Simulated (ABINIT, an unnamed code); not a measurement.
# Rb3Sb (Fm-3m): changed settings of a GW run in ABINIT

Aim: change inputs of a GW run on Rb3Sb (Fm-3m) and see what moves.

Method: LDA and many-body steps on it, plane waves, in ABINIT 10.8.3.

## Step 1: Starting point

Symmetry: Fm-3m, No. 225, cubic system. The conventional cell has a = 8.863 Å, b = 8.863 Å, c = 8.863 Å, α = 90.00°, β = 90.00°, γ = 90.00°. Rb has 8 Rb at 3.84 Å nearest. Nearest to Rb lie 4 Rb at 3.84 Å and 4 Sb at 3.84 Å. Sb has 8 Rb at 3.84 Å nearest. Farther neighbours are not listed.

The cell and positions are those that the Materials Project relaxed with its own functionals (PBE, PBE+U or r2SCAN), kept fixed. Spin-orbit coupling is left out unless a step names it.

## Step 2: Screening, 2×2×2 mesh, 136 bands, screening to 114.3 eV

This step: ABINIT 10.8.3; RPA screening on LDA, plane waves, norm-conserving pseudopotentials.

The RPA dielectric matrix is built and inverted for each q.

The input, run.abi:

```
acell 3*1.0 Angstrom
rprim 
  0.000000000000 4.431586290100 4.431586290100
  4.431586290100 0.000000000000 4.431586290100
  4.431586290100 4.431586290100 0.000000000000
ntypat 2
znucl 37 51
natom 4
typat 1 1 1 2
xred 
  0.000000000000 0.000000000000 0.000000000000
  0.750000000000 0.750000000000 0.750000000000
  0.250000000000 0.250000000000 0.250000000000
  0.500000000000 0.500000000000 0.500000000000
pp_dirpath "pseudos"
pseudos "Rb.upf, Sb.upf"
ecut 36
ngkpt 2 2 2
nshiftk 1
shiftk 0 0 0
kptopt 1
chksymbreak 0
istwfk *1
occopt 1
irdwfk 1
optdriver 3
nband 136
ecuteps 4.2
inclvkb 2
awtr 1
symchi 1
indata_prefix "in"
outdata_prefix "out"
tmpdata_prefix "tmp"
```

Run with:

```bash
$ OMP_NUM_THREADS=1 mpirun -n 4 abinit run.abi > log
```

Log:

```text
.Version 10.8.3 of ABINIT. v10.8.2 released Aug 2026.

 Symmetries : space group Fm -3 m (#225); Bravais cF (face-center cubic)
[... echo of the input left out ...]
== DATASET  1 ==================================================================
-   mpi_nproc: 4, omp_nthreads: 1 (-1 if OMP is not activated)

--- !DatasetInfo
iteration_state: {dtset: 1, }
dimensions: {natom: 4, nkpt: 3, mband: 136, nsppol: 1, nspinor: 1, nspden: 1, mpw: 12150, }
cutoff_energies: {ecut:  36.0, pawecutdg:  -1.0, }
electrons: {nelect:   4.20000000E+01, charge:   0.00000000E+00, occopt:   1.00000000E+00, tsmear:   1.00000000E-02, }

 SCREENING: Calculation of the susceptibility and dielectric matrices

 Based on a program developped by R.W. Godby, V. Olevano, G. Onida, and L. Reining.
 Incorporated in ABINIT by V. Olevano, G.-M. Rignanese, and M. Torrent.
.Using double precision arithmetic ; gwpc =  8

[... cell and pseudopotentials left out ...]
--------------------------------------------------------------------------------

 ==== K-mesh for the wavefunctions ====
 Number of points in the irreducible wedge :     3
[... list of points left out ...]
 Together with 48 symmetry operations and time-reversal symmetry
 yields     8 points in the full Brillouin Zone.

 ==== Q-mesh for the screening function ====
 Number of points in the irreducible wedge :     3
[... list of points left out ...]
 Together with 48 symmetry operations and time-reversal symmetry
 yields     8 points in the full Brillouin Zone.

 setmesh: FFT mesh size selected  =    45x   45x   45
          total number of points  =        91125

 vcoul_init : cutoff-mode = AUXILIARY_FUNCTION
 q-points for optical limit:   1
     1)      0.000010    0.000020    0.000030

- screening: taking advantage of time-reversal symmetry
- Maximum band index for partially occupied states nbvw = 21
- Remaining bands to be divided among processors   nbcw = 115
- Number of bands treated by each node ~28

 Number of electrons calculated from density =   42.0000; Expected =   42.0000
 average of density, n =  0.035756
 r_s =    1.8830
 omega_plasma =   18.2401 [eV]

 calculating chi0 at frequencies [eV] :
  1    0.000000E+00    0.000000E+00
  2    0.000000E+00    1.824014E+01

--------------------------------------------------------------------------------
  q-point number  1        q = ( 0.000000, 0.000000, 0.000000) [r.l.u.]
--------------------------------------------------------------------------------
[... chi0 elements left out ...]
 For q-point:  0.000010 0.000020 0.000030
  dielectric constant = 135.5645
  dielectric constant without local fields = 160.6584

  Average fulfillment of the sum rule on Im[epsilon] for q-point    1 :     66.73  [%]
[... wings left out ...]
  q-point number  2        q = ( 0.500000, 0.000000, 0.000000) [r.l.u.]
--------------------------------------------------------------------------------
[... chi0 elements left out ...]
  Average fulfillment of the sum rule on Im[epsilon] for q-point    2 :     73.04  [%]

 [... 1 further q-points ...]
```

It took 31 s on 4 MPI ranks of Arm Neoverse V1, shared host; peak memory 1.6 GiB; 2 min of CPU time.

This step gave:

| Quantity | Value |
| --- | --- |
| ε∞ with local fields, on this mesh, along the program's q direction | 135.6 |
| the same without local fields | 160.7 |
| plasma frequency | 18.24 eV |
| plane waves in the screening matrix | 531 |

Local fields lower ε∞ by 16 %. The value itself is an artefact of the mesh, where one narrow direct gap carries too much weight.

## Step 3: Base

The self-energy is evaluated for the states that the input lists, and the levels follow from it, in one-shot runs by the linearised quasiparticle equation.

This step: G0W0 on LDA, plane waves, norm-conserving pseudopotentials.

run.abi, as its differences from that of step 2:

```diff
@@ -25,8 +25,17 @@
 irdwfk 1
-optdriver 3
+optdriver 4
 nband 136
+gwcalctyp 0
+ecutsigx 36
+symsigma 1
+nkptgw 2
+kptgw 
+  0.5000000000 0.5000000000 0.0000000000
+  0.0000000000 0.0000000000 0.0000000000
+bdgw 
+  20 23
+  19 24
 ecuteps 4.2
-inclvkb 2
-awtr 1
-symchi 1
+irdscr 1
+ppmodel 1
 indata_prefix "in"
```

Log:

```text
.Version 10.8.3 of ABINIT. v10.8.2 released Aug 2026.

 Symmetries : space group Fm -3 m (#225); Bravais cF (face-center cubic)
[... echo of the input left out ...]
== DATASET  1 ==================================================================
-   mpi_nproc: 4, omp_nthreads: 1 (-1 if OMP is not activated)

--- !DatasetInfo
iteration_state: {dtset: 1, }
dimensions: {natom: 4, nkpt: 3, mband: 136, nsppol: 1, nspinor: 1, nspden: 1, mpw: 12150, }
cutoff_energies: {ecut:  36.0, pawecutdg:  -1.0, }
electrons: {nelect:   4.20000000E+01, charge:   0.00000000E+00, occopt:   1.00000000E+00, tsmear:   1.00000000E-02, }

 SIGMA: Calculation of the GW corrections

 Based on a program developped by R.W. Godby, V. Olevano, G. Onida, and L. Reining.
 Incorporated in ABINIT by V. Olevano, G.-M. Rignanese, and M. Torrent.
.Using double precision arithmetic ; gwpc =  8

[... cell and pseudopotentials left out ...]
--------------------------------------------------------------------------------

 ==== K-mesh for the wavefunctions ====
 Number of points in the irreducible wedge :     3
[... list of points left out ...]
 Together with 48 symmetry operations and time-reversal symmetry
 yields     8 points in the full Brillouin Zone.

 ==== Q-mesh for screening function ====
 Number of points in the irreducible wedge :     3
[... list of points left out ...]
 Together with 48 symmetry operations and time-reversal symmetry
 yields     8 points in the full Brillouin Zone.

 vcoul_init : cutoff-mode = AUXILIARY_FUNCTION
 q-points for optical limit:   1
     1)      0.000010    0.000020    0.000030
 setmesh: FFT mesh size selected  =    64x   64x   64
          total number of points  =       262144

 Number of electrons calculated from density =   42.0000; Expected =   42.0000
 average of density, n =  0.035756
 r_s =    1.8830
 omega_plasma =   18.2401 [eV]

 === KS Band Gaps ===
  >>>> For spin  1
   Minimum direct gap =   0.4399 [eV], located at k-point      :   0.0000  0.0000  0.0000
   Fundamental gap    =   0.2740 [eV], Top of valence bands at :   0.5000  0.5000  0.0000
                                       Bottom of conduction at :   0.0000  0.0000  0.0000
 SIGMA fundamental parameters:
 PLASMON POLE MODEL  1
 number of plane-waves for SigmaX                12039
 number of plane-waves for SigmaC and W            531
 number of plane-waves for wavefunctions         12039
 number of bands                                   136
 number of independent spin polarizations            1
 number of spinorial components                      1
 number of k-points in IBZ                           3
 number of q-points in IBZ                           3
 number of symmetry operations                      48
 number of k-points in BZ                            8
 number of q-points in BZ                            8
 number of frequencies for dSigma/dE                 9
 frequency step for dSigma/dE [eV]                0.25
 number of omega for Sigma on real axis              0
 max omega for Sigma on real axis  [eV]           0.00
 zcut for avoiding poles [eV]                     0.10

 EPSILON^-1 parameters (SCR file):
 dimension of the eps^-1 matrix on file            531
 dimension of the eps^-1 matrix used               531
 number of plane-waves for wavefunctions         12039
 number of bands                                   136
 number of q-points in IBZ                           3
 number of frequencies                               2
 number of real frequencies                          1
 number of imag frequencies                          1

 matrix elements of self-energy operator (all in [eV])

 Perturbative Calculation

--- !SelfEnergy_ee
iteration_state: {dtset: 1, }
kpoint     : [   0.500,    0.500,    0.000, ]
spin       : 1
KS_gap     :    1.339
QP_gap     :    2.178
Delta_QP_KS:    0.839
data: !SigmaeeData |
     Band     E0 <VxcDFT>   SigX SigC(E0)      Z dSigC/dE  Sig(E)    E-E0       E
       20   1.901  -9.889 -11.742   1.498   0.765  -0.308 -10.160  -0.271   1.630
       21   1.901  -9.889 -11.742   1.498   0.765  -0.308 -10.160  -0.271   1.630
       22   3.240  -7.488  -3.401  -3.368   0.791  -0.264  -6.920   0.568   3.808
       23   3.499  -7.407  -3.172  -3.444   0.793  -0.261  -6.780   0.627   4.126

--- !SelfEnergy_ee
iteration_state: {dtset: 1, }
kpoint     : [   0.000,    0.000,    0.000, ]
spin       : 1
KS_gap     :    0.440
QP_gap     :    1.252
Delta_QP_KS:    0.812
data: !SigmaeeData |
     Band     E0 <VxcDFT>   SigX SigC(E0)      Z dSigC/dE  Sig(E)    E-E0       E
       19   1.736  -9.612 -11.380   1.455   0.765  -0.306  -9.852  -0.240   1.496
       20   1.736  -9.612 -11.380   1.455   0.765  -0.306  -9.852  -0.240   1.496
       21   1.736  -9.612 -11.380   1.455   0.765  -0.306  -9.852  -0.240   1.496
       22   2.175  -7.917  -3.987  -3.207   0.791  -0.264  -7.345   0.573   2.748
       23   4.071  -7.505  -3.289  -3.373   0.794  -0.259  -6.835   0.670   4.741
       24   4.071  -7.505  -3.289  -3.373   0.794  -0.259  -6.835   0.670   4.741

== END DATASET(S) ==============================================================
================================================================================

 -outvars: echo values of variables after computation  --------
           etotal      0.0000000000E+00
            nband         136
             nkpt           3
          spgroup         225
 [... the other variables as echoed above ...]

 Calculation completed.
```

The job ended after 21 s (4 MPI ranks; peak memory 1.6 GiB; 83 s of CPU time).

Numbers from this step:

```yaml
g0w0_gap_on_the_points_computed: 1.118 eV
starting_gap_on_the_mesh: 0.2740 eV
k_of_the_valence_top: 0.5, 0.5, 0
k_of_the_conduction_bottom: 0, 0, 0
z_at_the_valence_top: 0.765
z_at_the_conduction_bottom: 0.791
least_direct_g0w0_gap_on_the_computed_points: 1.252 eV
```

The gap on the mesh goes from 0.27 eV to 1.12 eV, a correction of +0.84 eV.

## Step 4: Fewer bands in the self-energy

run.abi, as its differences from that of step 3:

```diff
@@ -26,3 +26,3 @@
 optdriver 4
-nband 136
+nband 25
 gwcalctyp 0
```

Log:

```text
.Version 10.8.3 of ABINIT. v10.8.2 released Aug 2026.

 Symmetries : space group Fm -3 m (#225); Bravais cF (face-center cubic)
[... echo of the input left out ...]
== DATASET  1 ==================================================================
-   mpi_nproc: 4, omp_nthreads: 1 (-1 if OMP is not activated)

--- !DatasetInfo
iteration_state: {dtset: 1, }
dimensions: {natom: 4, nkpt: 3, mband: 25, nsppol: 1, nspinor: 1, nspden: 1, mpw: 12150, }
cutoff_energies: {ecut:  36.0, pawecutdg:  -1.0, }
electrons: {nelect:   4.20000000E+01, charge:   0.00000000E+00, occopt:   1.00000000E+00, tsmear:   1.00000000E-02, }

 SIGMA: Calculation of the GW corrections

 Based on a program developped by R.W. Godby, V. Olevano, G. Onida, and L. Reining.
 Incorporated in ABINIT by V. Olevano, G.-M. Rignanese, and M. Torrent.
.Using double precision arithmetic ; gwpc =  8

[... cell and pseudopotentials left out ...]
--------------------------------------------------------------------------------

 ==== K-mesh for the wavefunctions ====
 Number of points in the irreducible wedge :     3
[... list of points left out ...]
 Together with 48 symmetry operations and time-reversal symmetry
 yields     8 points in the full Brillouin Zone.

 ==== Q-mesh for screening function ====
 Number of points in the irreducible wedge :     3
[... list of points left out ...]
 Together with 48 symmetry operations and time-reversal symmetry
 yields     8 points in the full Brillouin Zone.

 vcoul_init : cutoff-mode = AUXILIARY_FUNCTION
 q-points for optical limit:   1
     1)      0.000010    0.000020    0.000030
 setmesh: FFT mesh size selected  =    64x   64x   64
          total number of points  =       262144

 Number of electrons calculated from density =   42.0000; Expected =   42.0000
[...]
number of omega for Sigma on real axis              0
 max omega for Sigma on real axis  [eV]           0.00
 zcut for avoiding poles [eV]                     0.10

 EPSILON^-1 parameters (SCR file):
 dimension of the eps^-1 matrix on file            531
 dimension of the eps^-1 matrix used               531
 number of plane-waves for wavefunctions         12039
 number of bands                                   136
 number of q-points in IBZ                           3
 number of frequencies                               2
 number of real frequencies                          1
 number of imag frequencies                          1

 matrix elements of self-energy operator (all in [eV])

 Perturbative Calculation

--- !SelfEnergy_ee
iteration_state: {dtset: 1, }
kpoint     : [   0.500,    0.500,    0.000, ]
spin       : 1
KS_gap     :    1.339
QP_gap     :    2.165
Delta_QP_KS:    0.826
data: !SigmaeeData |
     Band     E0 <VxcDFT>   SigX SigC(E0)      Z dSigC/dE  Sig(E)    E-E0       E
       20   1.901  -9.889 -11.742   3.217   0.804  -0.244  -8.793   1.096   2.998
       21   1.901  -9.889 -11.742   3.217   0.804  -0.244  -8.793   1.096   2.998
       22   3.240  -7.488  -3.401  -1.781   0.834  -0.199  -5.565   1.923   5.163
[...]
--- !SelfEnergy_ee
iteration_state: {dtset: 1, }
kpoint     : [   0.000,    0.000,    0.000, ]
spin       : 1
KS_gap     :    0.440
QP_gap     :    1.161
Delta_QP_KS:    0.721
data: !SigmaeeData |
     Band     E0 <VxcDFT>   SigX SigC(E0)      Z dSigC/dE  Sig(E)    E-E0       E
[...]
23   4.071  -7.505  -3.289  -1.544   0.848  -0.179  -5.239   2.267   6.338
       24   4.071  -7.505  -3.289  -1.544   0.848  -0.179  -5.239   2.267   6.338

== END DATASET(S) ==============================================================
================================================================================

 -outvars: echo values of variables after computation  --------
           etotal      0.0000000000E+00
            nband          25
             nkpt           3
          spgroup         225
 [... the other variables as echoed above ...]

 Calculation completed.
```

It took 8 s on 4 MPI ranks; peak memory 1.3 GiB; 32 s of CPU time.

Numbers from this step:

| Item | Value |
| --- | --- |
| G0W0 gap on the points computed | 1.065 eV |
| starting gap on the mesh | 0.2740 eV |
| k of the valence top | 0.5, 0.5, 0 |
| k of the conduction bottom | 0, 0, 0 |
| Z at the valence top | 0.804 |
| Z at the conduction bottom | 0.831 |
| least direct G0W0 gap on the computed points | 1.161 eV |

(Part 1 of 2 ends here.)

[Paths, hosts, dates, memory and timing lines, banners, echoed tables and standing remarks are left out of the program output.]

[Logs are printed without paths, hosts, clocks, repeated set-up lines and the standing remarks that a program may print on its own settings, such as how far it seeks lower states.]

[Runs of the session that timed out or met a known fault of the program may be left out.]

[Hosts, paths, dates, database ids (printed as entryN), source tags and the programs' standing remarks are cut or masked in the printed files.]

[G0W0 gaps are taken among the corrected bands and points alone; a level outside them can change the order at an edge.]

[Where the unnamed code stands beside ABINIT at settings called matched, ABINIT's density can come from a denser mesh and the files from another edition; pairs whose starting gaps differed by over 0.03 eV were left out, so agreement reads better than it is.]
